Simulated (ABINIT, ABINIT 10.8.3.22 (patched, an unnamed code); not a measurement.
**AlN (P6_3/mmc): one start, several treatments of the self-energy**

Aim: compare treatments of exchange, screening and correlation for the gap of AlN (P6_3/mmc).

Main program and level: ABINIT 10.8.3.22 (patched build); LDA and many-body steps on it, plane waves.

## Step 1: The structure

The structure is hexagonal, space group P6_3/mmc (No. 194). The conventional cell has a = 3.312 Å, b = 3.312 Å, c = 4.188 Å, α = 90.00°, β = 90.00°, γ = 120.00°. Al has 5 N at 1.91 to 2.09 Å nearest. Nearest to N lie 5 Al at 1.91 to 2.09 Å. Farther neighbours and most contacts between anions are not listed.

The cell and positions are those that the Materials Project relaxed with its own functionals (PBE, PBE+U or r2SCAN), kept fixed. This is not the form that AlN usually takes at ambient conditions.

## Step 2: Empty states on the mesh, 3×3×2 mesh, 78 bands

This step: ABINIT 10.8.3.22 (patched build); DFT, LDA, plane waves, norm-conserving pseudopotentials.

The sums over transitions need many empty states on a uniform mesh; this step solves for them.

run.abi

```
acell 3*1.0 Angstrom
rprim 
  3.312115741816 -0.000000000004 0.000000000000
  -1.656057870905 2.868376372688 0.000000000000
  0.000000000000 0.000000000000 4.187563000000
ntypat 2
znucl 13 7
natom 4
typat 1 1 2 2
xred 
  0.333333333333 0.666666666667 0.750000000000
  0.666666666667 0.333333333333 0.250000000000
  0.333333333333 0.666666666667 0.250000000000
  0.666666666667 0.333333333333 0.750000000000
pp_dirpath "pseudos"
pseudos "Al.upf, N.upf"
ecut 36
ngkpt 3 3 2
nshiftk 1
shiftk 0 0 0
kptopt 1
chksymbreak 0
iscf -2
irdden 1
istwfk *1
nband 78
nbdbuf 6
tolwfr 1e-09
nstep 60
prtvol 0
indata_prefix "in"
outdata_prefix "out"
tmpdata_prefix "tmp"
```

Command:

```
$ abinit run.abi > log
```

Numbers of over 12 decimals in the logs are rounded to 6 here.

The program printed:

```text
.Version 10.8.3.22 of ABINIT. v10.8.2 released Aug 2026.

 Symmetries : space group P6_3/m m c (#194); Bravais hP (primitive hexag.)
[... echo of the input left out ...]
== DATASET  1 ==================================================================
-   mpi_nproc: 1, omp_nthreads: -1 (-1 if OMP is not activated)

--- !DatasetInfo
iteration_state: {dtset: 1, }
dimensions: {natom: 4, nkpt: 6, mband: 78, nsppol: 1, nspinor: 1, nspden: 1, mpw: 2794, }
cutoff_energies: {ecut:  36.0, pawecutdg:  -1.0, }
[...]
2.28615    2.35246    2.39215    2.39215    2.42326    2.45255    2.45255    2.45267
   2.48039    2.48039    2.53077    2.53077    2.64951    2.79562    2.79562    2.80153
   2.81409    2.81409    2.85553    2.93163    2.93289    2.95366
 prteigrs : prtvol=0 or 1, do not print more k-points.

== END DATASET(S) ==============================================================
================================================================================

 -outvars: echo values of variables after computation  --------
            nband          78
             nkpt           6
          spgroup         194
 [... the other variables as echoed above ...]

 Calculation completed.
```

The job ended after 25 s (1 MPI rank of Arm Neoverse V2, shared host; peak memory 0.08 GiB).

This step gave:

```
gap                                                           : 3.298 eV
k of the valence top                                          : 0, 0, 0
k of the conduction bottom                                    : 0, 0, 0
least direct gap                                              : 3.298 eV
k points computed                                             : 6
lowest point of the top converged band, above the valence top : 62.0673 eV
```

On this mesh the gap is 3.298 eV.

The density comes from a self-consistent run that is not shown.

## Step 3: Screening, 3×3×2 mesh, 34 bands, screening to 114.3 eV

The RPA dielectric matrix is built and inverted for each q.

This step: RPA screening on LDA, plane waves, norm-conserving pseudopotentials.

run.abi, as its differences from that of step 2:

```diff
@@ -22,10 +22,11 @@
 chksymbreak 0
-iscf -2
-irdden 1
 istwfk *1
-nband 78
-nbdbuf 6
-tolwfr 1e-09
-nstep 60
-prtvol 0
+occopt 1
+irdwfk 1
+optdriver 3
+nband 34
+ecuteps 4.2
+inclvkb 2
+awtr 1
+symchi 1
 indata_prefix "in"
```

Command:

```
$ abinit run.abi > log
```

The program printed:

```text
.Version 10.8.3.22 of ABINIT. v10.8.2 released Aug 2026.

 Symmetries : space group P6_3/m m c (#194); Bravais hP (primitive hexag.)
[... echo of the input left out ...]
== DATASET  1 ==================================================================
-   mpi_nproc: 1, omp_nthreads: -1 (-1 if OMP is not activated)

--- !DatasetInfo
iteration_state: {dtset: 1, }
dimensions: {natom: 4, nkpt: 6, mband: 34, nsppol: 1, nspinor: 1, nspden: 1, mpw: 2794, }
cutoff_energies: {ecut:  36.0, pawecutdg:  -1.0, }
electrons: {nelect:   1.60000000E+01, charge:   0.00000000E+00, occopt:   1.00000000E+00, tsmear:   1.00000000E-02, }

 SCREENING: Calculation of the susceptibility and dielectric matrices

 Based on a program developped by R.W. Godby, V. Olevano, G. Onida, and L. Reining.
 Incorporated in ABINIT by V. Olevano, G.-M. Rignanese, and M. Torrent.
.Using double precision arithmetic ; gwpc =  8

[... cell and pseudopotentials left out ...]
--------------------------------------------------------------------------------

 ==== K-mesh for the wavefunctions ====
 Number of points in the irreducible wedge :     6
[... list of points left out ...]
 Together with 24 symmetry operations and time-reversal symmetry
 yields    18 points in the full Brillouin Zone.

 ==== Q-mesh for the screening function ====
 Number of points in the irreducible wedge :     6
[... list of points left out ...]
 Together with 24 symmetry operations and time-reversal symmetry
 yields    18 points in the full Brillouin Zone.

 setmesh: FFT mesh size selected  =    20x   20x   30
          total number of points  =        12000

 vcoul_init : cutoff-mode = AUXILIARY_FUNCTION
 q-points for optical limit:   1
     1)      0.000010    0.000020    0.000030

- screening: taking advantage of time-reversal symmetry
- Maximum band index for partially occupied states nbvw = 8
- Remaining bands to be divided among processors   nbcw = 26
- Number of bands treated by each node ~26

 Number of electrons calculated from density =   16.0000; Expected =   16.0000
 average of density, n =  0.059596
 r_s =    1.5882
 omega_plasma =   23.5486 [eV]

 calculating chi0 at frequencies [eV] :
  1    0.000000E+00    0.000000E+00
  2    0.000000E+00    2.354864E+01

--------------------------------------------------------------------------------
  q-point number  1        q = ( 0.000000, 0.000000, 0.000000) [r.l.u.]
--------------------------------------------------------------------------------
[... chi0 elements left out ...]
 For q-point:  0.000010 0.000020 0.000030
  dielectric constant =   4.8949
  dielectric constant without local fields =   5.3405

  Average fulfillment of the sum rule on Im[epsilon] for q-point    1 :     42.78  [%]
[... wings left out ...]
  q-point number  2        q = ( 0.333333, 0.000000, 0.000000) [r.l.u.]
--------------------------------------------------------------------------------
[... chi0 elements left out ...]
  Average fulfillment of the sum rule on Im[epsilon] for q-point    2 :     59.39  [%]

 [... 4 further q-points ...]
```

Run time: 4.6 s. Hardware: 1 MPI rank; peak memory 0.12 GiB.

This step gave:

| Item | Value |
| --- | --- |
| ε∞ with local fields, on this mesh, along the program's q direction | 4.895 |
| the same without local fields | 5.340 |
| plasma frequency | 23.55 eV |
| plane waves in the screening matrix | 109 |

Local fields lower ε∞ by 8 %. On a Γ-centred mesh this coarse the value itself is usually too large, while a short band sum pulls it down.

## Step 4: G0W0, Godby-Needs plasmon pole

The self-energy is evaluated for the states that the input lists, and the levels follow from it, in one-shot runs by the linearised quasiparticle equation.

This step: G0W0 on LDA, plane waves, norm-conserving pseudopotentials.

run.abi, as its differences from that of step 3:

```diff
@@ -25,8 +25,15 @@
 irdwfk 1
-optdriver 3
+optdriver 4
 nband 34
+gwcalctyp 0
+ecutsigx 36
+symsigma 1
+nkptgw 1
+kptgw 
+  0.0000000000 0.0000000000 0.0000000000
+bdgw 
+  6 10
 ecuteps 4.2
-inclvkb 2
-awtr 1
-symchi 1
+irdscr 1
+ppmodel 1
 indata_prefix "in"
```

Command:

```
$ abinit run.abi > log
```

The program printed:

```text
.Version 10.8.3.22 of ABINIT. v10.8.2 released Aug 2026.

 Symmetries : space group P6_3/m m c (#194); Bravais hP (primitive hexag.)
[... echo of the input left out ...]
== DATASET  1 ==================================================================
-   mpi_nproc: 1, omp_nthreads: -1 (-1 if OMP is not activated)

--- !DatasetInfo
iteration_state: {dtset: 1, }
dimensions: {natom: 4, nkpt: 6, mband: 34, nsppol: 1, nspinor: 1, nspden: 1, mpw: 2794, }
cutoff_energies: {ecut:  36.0, pawecutdg:  -1.0, }
electrons: {nelect:   1.60000000E+01, charge:   0.00000000E+00, occopt:   1.00000000E+00, tsmear:   1.00000000E-02, }

 SIGMA: Calculation of the GW corrections

 Based on a program developped by R.W. Godby, V. Olevano, G. Onida, and L. Reining.
 Incorporated in ABINIT by V. Olevano, G.-M. Rignanese, and M. Torrent.
.Using double precision arithmetic ; gwpc =  8

[... cell and pseudopotentials left out ...]
--------------------------------------------------------------------------------

 ==== K-mesh for the wavefunctions ====
 Number of points in the irreducible wedge :     6
[... list of points left out ...]
 Together with 24 symmetry operations and time-reversal symmetry
 yields    18 points in the full Brillouin Zone.

 ==== Q-mesh for screening function ====
 Number of points in the irreducible wedge :     6
[... list of points left out ...]
 Together with 24 symmetry operations and time-reversal symmetry
 yields    18 points in the full Brillouin Zone.

 vcoul_init : cutoff-mode = AUXILIARY_FUNCTION
 q-points for optical limit:   1
     1)      0.000010    0.000020    0.000030
 setmesh: FFT mesh size selected  =    36x   36x   48
          total number of points  =        62208

 Number of electrons calculated from density =   16.0000; Expected =   16.0000
 average of density, n =  0.059596
 r_s =    1.5882
 omega_plasma =   23.5486 [eV]

 === KS Band Gaps ===
  >>>> For spin  1
   Minimum direct gap =   3.2978 [eV], located at k-point      :   0.0000  0.0000  0.0000
   Fundamental gap    =   3.2978 [eV], Top of valence bands at :   0.0000  0.0000  0.0000
                                       Bottom of conduction at :   0.0000  0.0000  0.0000
 SIGMA fundamental parameters:
 PLASMON POLE MODEL  1
 number of plane-waves for SigmaX                 2763
 number of plane-waves for SigmaC and W            109
 number of plane-waves for wavefunctions          2763
 number of bands                                    34
 number of independent spin polarizations            1
 number of spinorial components                      1
 number of k-points in IBZ                           6
 number of q-points in IBZ                           6
 number of symmetry operations                      24
 number of k-points in BZ                           18
 number of q-points in BZ                           18
 number of frequencies for dSigma/dE                 9
 frequency step for dSigma/dE [eV]                0.25
 number of omega for Sigma on real axis              0
 max omega for Sigma on real axis  [eV]           0.00
 zcut for avoiding poles [eV]                     0.10

 EPSILON^-1 parameters (SCR file):
 dimension of the eps^-1 matrix on file            109
 dimension of the eps^-1 matrix used               109
 number of plane-waves for wavefunctions          2763
 number of bands                                    34
 number of q-points in IBZ                           6
 number of frequencies                               2
 number of real frequencies                          1
 number of imag frequencies                          1

 matrix elements of self-energy operator (all in [eV])

 Perturbative Calculation

--- !SelfEnergy_ee
iteration_state: {dtset: 1, }
kpoint     : [   0.000,    0.000,    0.000, ]
spin       : 1
KS_gap     :    3.298
QP_gap     :    4.402
Delta_QP_KS:    1.104
data: !SigmaeeData |
     Band     E0 <VxcDFT>   SigX SigC(E0)      Z dSigC/dE  Sig(E)    E-E0       E
        6   5.877 -16.550 -20.610   3.846   0.796  -0.257 -16.720  -0.171   5.706
        7   5.877 -16.550 -20.610   3.846   0.796  -0.257 -16.720  -0.171   5.706
        8   7.479 -17.371 -20.916   3.674   0.799  -0.251 -17.268   0.103   7.582
        9  10.777 -12.544  -7.617  -3.457   0.821  -0.217 -11.337   1.207  11.984
       10  11.740 -10.531  -5.315  -3.698   0.834  -0.200  -9.265   1.265  13.005

== END DATASET(S) ==============================================================
================================================================================

 -outvars: echo values of variables after computation  --------
           etotal      0.0000000000E+00
            nband          34
             nkpt           6
          spgroup         194
 [... the other variables as echoed above ...]

 Calculation completed.
```

It took 2.3 s on 1 MPI rank; peak memory 0.13 GiB.

Numbers from this step:

| Quantity | Value |
| --- | --- |
| G0W0 gap on the points computed | 4.402 eV |
| starting gap on the mesh | 3.298 eV |
| k of the valence top | 0, 0, 0 |
| k of the conduction bottom | 0, 0, 0 |
| Z at the valence top | 0.799 |
| Z at the conduction bottom | 0.821 |
| least direct G0W0 gap on the computed points | 4.402 eV |

The gap on the mesh goes from 3.30 eV to 4.40 eV, a correction of +1.10 eV.

## Step 5: G0W0, Hybertsen-Louie plasmon pole

run.abi, as its differences from that of step 4:

```diff
@@ -37,3 +37,3 @@
 irdscr 1
-ppmodel 1
+ppmodel 2
 indata_prefix "in"
```

Command:

```
$ abinit run.abi > log
```

The program printed:

```text
.Version 10.8.3.22 of ABINIT. v10.8.2 released Aug 2026.

 Symmetries : space group P6_3/m m c (#194); Bravais hP (primitive hexag.)
[... echo of the input left out ...]
== DATASET  1 ==================================================================
-   mpi_nproc: 1, omp_nthreads: -1 (-1 if OMP is not activated)

--- !DatasetInfo
iteration_state: {dtset: 1, }
dimensions: {natom: 4, nkpt: 6, mband: 34, nsppol: 1, nspinor: 1, nspden: 1, mpw: 2794, }
cutoff_energies: {ecut:  36.0, pawecutdg:  -1.0, }
electrons: {nelect:   1.60000000E+01, charge:   0.00000000E+00, occopt:   1.00000000E+00, tsmear:   1.00000000E-02, }

 SIGMA: Calculation of the GW corrections

 Based on a program developped by R.W. Godby, V. Olevano, G. Onida, and L. Reining.
 Incorporated in ABINIT by V. Olevano, G.-M. Rignanese, and M. Torrent.
.Using double precision arithmetic ; gwpc =  8

[... cell and pseudopotentials left out ...]
--------------------------------------------------------------------------------

 ==== K-mesh for the wavefunctions ====
 Number of points in the irreducible wedge :     6
[... list of points left out ...]
 Together with 24 symmetry operations and time-reversal symmetry
 yields    18 points in the full Brillouin Zone.

 ==== Q-mesh for screening function ====
 Number of points in the irreducible wedge :     6
[... list of points left out ...]
 Together with 24 symmetry operations and time-reversal symmetry
 yields    18 points in the full Brillouin Zone.

 vcoul_init : cutoff-mode = AUXILIARY_FUNCTION
 q-points for optical limit:   1
     1)      0.000010    0.000020    0.000030
 setmesh: FFT mesh size selected  =    36x   36x   48
          total number of points  =        62208

 Number of electrons calculated from density =   16.0000; Expected =   16.0000
[...]
number of q-points in IBZ                           6
 number of symmetry operations                      24
 number of k-points in BZ                           18
 number of q-points in BZ                           18
 number of frequencies for dSigma/dE                 9
 frequency step for dSigma/dE [eV]                0.25
 number of omega for Sigma on real axis              0
 max omega for Sigma on real axis  [eV]           0.00
 zcut for avoiding poles [eV]                     0.10

 EPSILON^-1 parameters (SCR file):
 dimension of the eps^-1 matrix on file            109
 dimension of the eps^-1 matrix used               109
 number of plane-waves for wavefunctions          2763
 number of bands                                    34
 number of q-points in IBZ                           6
 number of frequencies                               2
 number of real frequencies                          1
 number of imag frequencies                          1

 matrix elements of self-energy operator (all in [eV])

 Perturbative Calculation

--- !SelfEnergy_ee
iteration_state: {dtset: 1, }
kpoint     : [   0.000,    0.000,    0.000, ]
spin       : 1
KS_gap     :    3.298
QP_gap     :    4.297
Delta_QP_KS:    0.999
data: !SigmaeeData |
     Band     E0 <VxcDFT>   SigX SigC(E0)      Z dSigC/dE  Sig(E)    E-E0       E
        6   5.877 -16.550 -20.610   3.699   0.838  -0.193 -16.853  -0.303   5.574
        7   5.877 -16.550 -20.610   3.699   0.838  -0.193 -16.853  -0.303   5.574
        8   7.479 -17.371 -20.916   3.590   0.842  -0.188 -17.333   0.038   7.517
        9  10.777 -12.544  -7.617  -3.712   0.854  -0.171 -11.507   1.037  11.814
       10  11.740 -10.531  -5.315  -3.833   0.861  -0.161  -9.340   1.190  12.930

== END DATASET(S) ==============================================================
================================================================================

 -outvars: echo values of variables after computation  --------
           etotal      0.0000000000E+00
            nband          34
             nkpt           6
          spgroup         194
 [... the other variables as echoed above ...]

 Calculation completed.
```

The job ended after 2.2 s (1 MPI rank; peak memory 0.13 GiB).

Numbers from this step:

| Quantity | Value |
| --- | --- |
| G0W0 gap on the points computed | 4.297 eV |
| starting gap on the mesh | 3.298 eV |
| k of the valence top | 0, 0, 0 |
| k of the conduction bottom | 0, 0, 0 |
| Z at the valence top | 0.842 |
| Z at the conduction bottom | 0.854 |
| least direct G0W0 gap on the computed points | 4.297 eV |

Against G0W0 in ABINIT (3×3×2 mesh, 34 bands, screening to 114.3 eV, Godby-Needs plasmon pole), the gap moves by −0.105 eV.

## Step 6: G0W0, Engel-Farid plasmon pole

run.abi, as its differences from that of step 5:

```diff
@@ -37,3 +37,3 @@
 irdscr 1
-ppmodel 2
+ppmodel 4
 indata_prefix "in"
```

Command:

```
$ abinit run.abi > log
```

The program printed:

```text
.Version 10.8.3.22 of ABINIT. v10.8.2 released Aug 2026.

 Symmetries : space group P6_3/m m c (#194); Bravais hP (primitive hexag.)
[... echo of the input left out ...]
== DATASET  1 ==================================================================
-   mpi_nproc: 1, omp_nthreads: -1 (-1 if OMP is not activated)

--- !DatasetInfo
iteration_state: {dtset: 1, }
dimensions: {natom: 4, nkpt: 6, mband: 34, nsppol: 1, nspinor: 1, nspden: 1, mpw: 2794, }
cutoff_energies: {ecut:  36.0, pawecutdg:  -1.0, }
[...]
8   7.479 -17.371 -20.916   3.666   0.815  -0.228 -17.272   0.099   7.578
        9  10.777 -12.544  -7.617  -3.544   0.837  -0.194 -11.386   1.158  11.934
       10  11.740 -10.531  -5.315  -3.806   0.847  -0.181  -9.337   1.194  12.933

== END DATASET(S) ==============================================================
================================================================================

 -outvars: echo values of variables after computation  --------
           etotal      0.0000000000E+00
            nband          34
             nkpt           6
          spgroup         194
 [... the other variables as echoed above ...]

 Calculation completed.
```

Wall time 2 s (1 MPI rank); peak memory 0.13 GiB.

This step gave:

| Item | Value |
| --- | --- |
| G0W0 gap on the points computed | 4.356 eV |
| starting gap on the mesh | 3.298 eV |
| k of the valence top | 0, 0, 0 |
| k of the conduction bottom | 0, 0, 0 |
| least direct G0W0 gap on the computed points | 4.356 eV |

Against G0W0 in ABINIT (3×3×2 mesh, 34 bands, screening to 114.3 eV, Godby-Needs plasmon pole), the gap moves by −0.046 eV.

## Step 7: One-shot COHSEX

This step: one-shot COHSEX on LDA, plane waves, norm-conserving pseudopotentials.

run.abi, as its differences from that of step 6:

```diff
@@ -27,3 +27,3 @@
 nband 34
-gwcalctyp 0
+gwcalctyp 7
 ecutsigx 36
@@ -37,3 +37,2 @@
 irdscr 1
-ppmodel 4
 indata_prefix "in"
```

Command:

```
$ abinit run.abi > log
```

The program printed:

```text
.Version 10.8.3.22 of ABINIT. v10.8.2 released Aug 2026.

 Symmetries : space group P6_3/m m c (#194); Bravais hP (primitive hexag.)
[... echo of the input left out ...]
== DATASET  1 ==================================================================
-   mpi_nproc: 1, omp_nthreads: -1 (-1 if OMP is not activated)

--- !DatasetInfo
iteration_state: {dtset: 1, }
dimensions: {natom: 4, nkpt: 6, mband: 34, nsppol: 1, nspinor: 1, nspden: 1, mpw: 2794, }
cutoff_energies: {ecut:  36.0, pawecutdg:  -1.0, }
[...]
8   7.479 -17.371 -20.916   1.287   1.000   0.000 -19.628  -2.258   5.221
        9  10.777 -12.544  -7.617  -4.863   1.000   0.000 -12.480   0.064  10.841
       10  11.740 -10.531  -5.315  -5.250   1.000   0.000 -10.565  -0.034  11.705

== END DATASET(S) ==============================================================
================================================================================

 -outvars: echo values of variables after computation  --------
           etotal      0.0000000000E+00
            nband          34
             nkpt           6
          spgroup         194
 [... the other variables as echoed above ...]

 Calculation completed.
```

The job ended after 1.8 s (1 MPI rank; peak memory 0.13 GiB).

Numbers from this step:

* quasiparticle gap on the points computed: 5.620 eV
* starting gap on the mesh: 3.298 eV
* k of the valence top: 0, 0, 0
* k of the conduction bottom: 0, 0, 0
* least direct quasiparticle gap on the computed points: 5.620 eV

Against G0W0 in ABINIT (3×3×2 mesh, 34 bands, screening to 114.3 eV, Godby-Needs plasmon pole), the gap moves by +1.218 eV.

(Part 1 of 2 ends here.)

[Paths, hosts, dates, memory and timing lines, banners, echoed tables and standing remarks are left out of the program output.]

[Logs are printed without paths, hosts, clocks, repeated set-up lines and the standing remarks that a program may print on its own settings, such as how far it seeks lower states.]

[Runs of the session that timed out or met a known fault of the program may be left out.]

[Hosts, paths, dates, database ids (printed as entryN), source tags and the programs' standing remarks are cut or masked in the printed files.]

[G0W0 gaps are taken among the corrected bands and points alone; a level outside them can change the order at an edge.]

[Where the unnamed code stands beside ABINIT at settings called matched, ABINIT's density can come from a denser mesh and the files from another edition; pairs whose starting gaps differed by over 0.03 eV were left out, so agreement reads better than it is.]
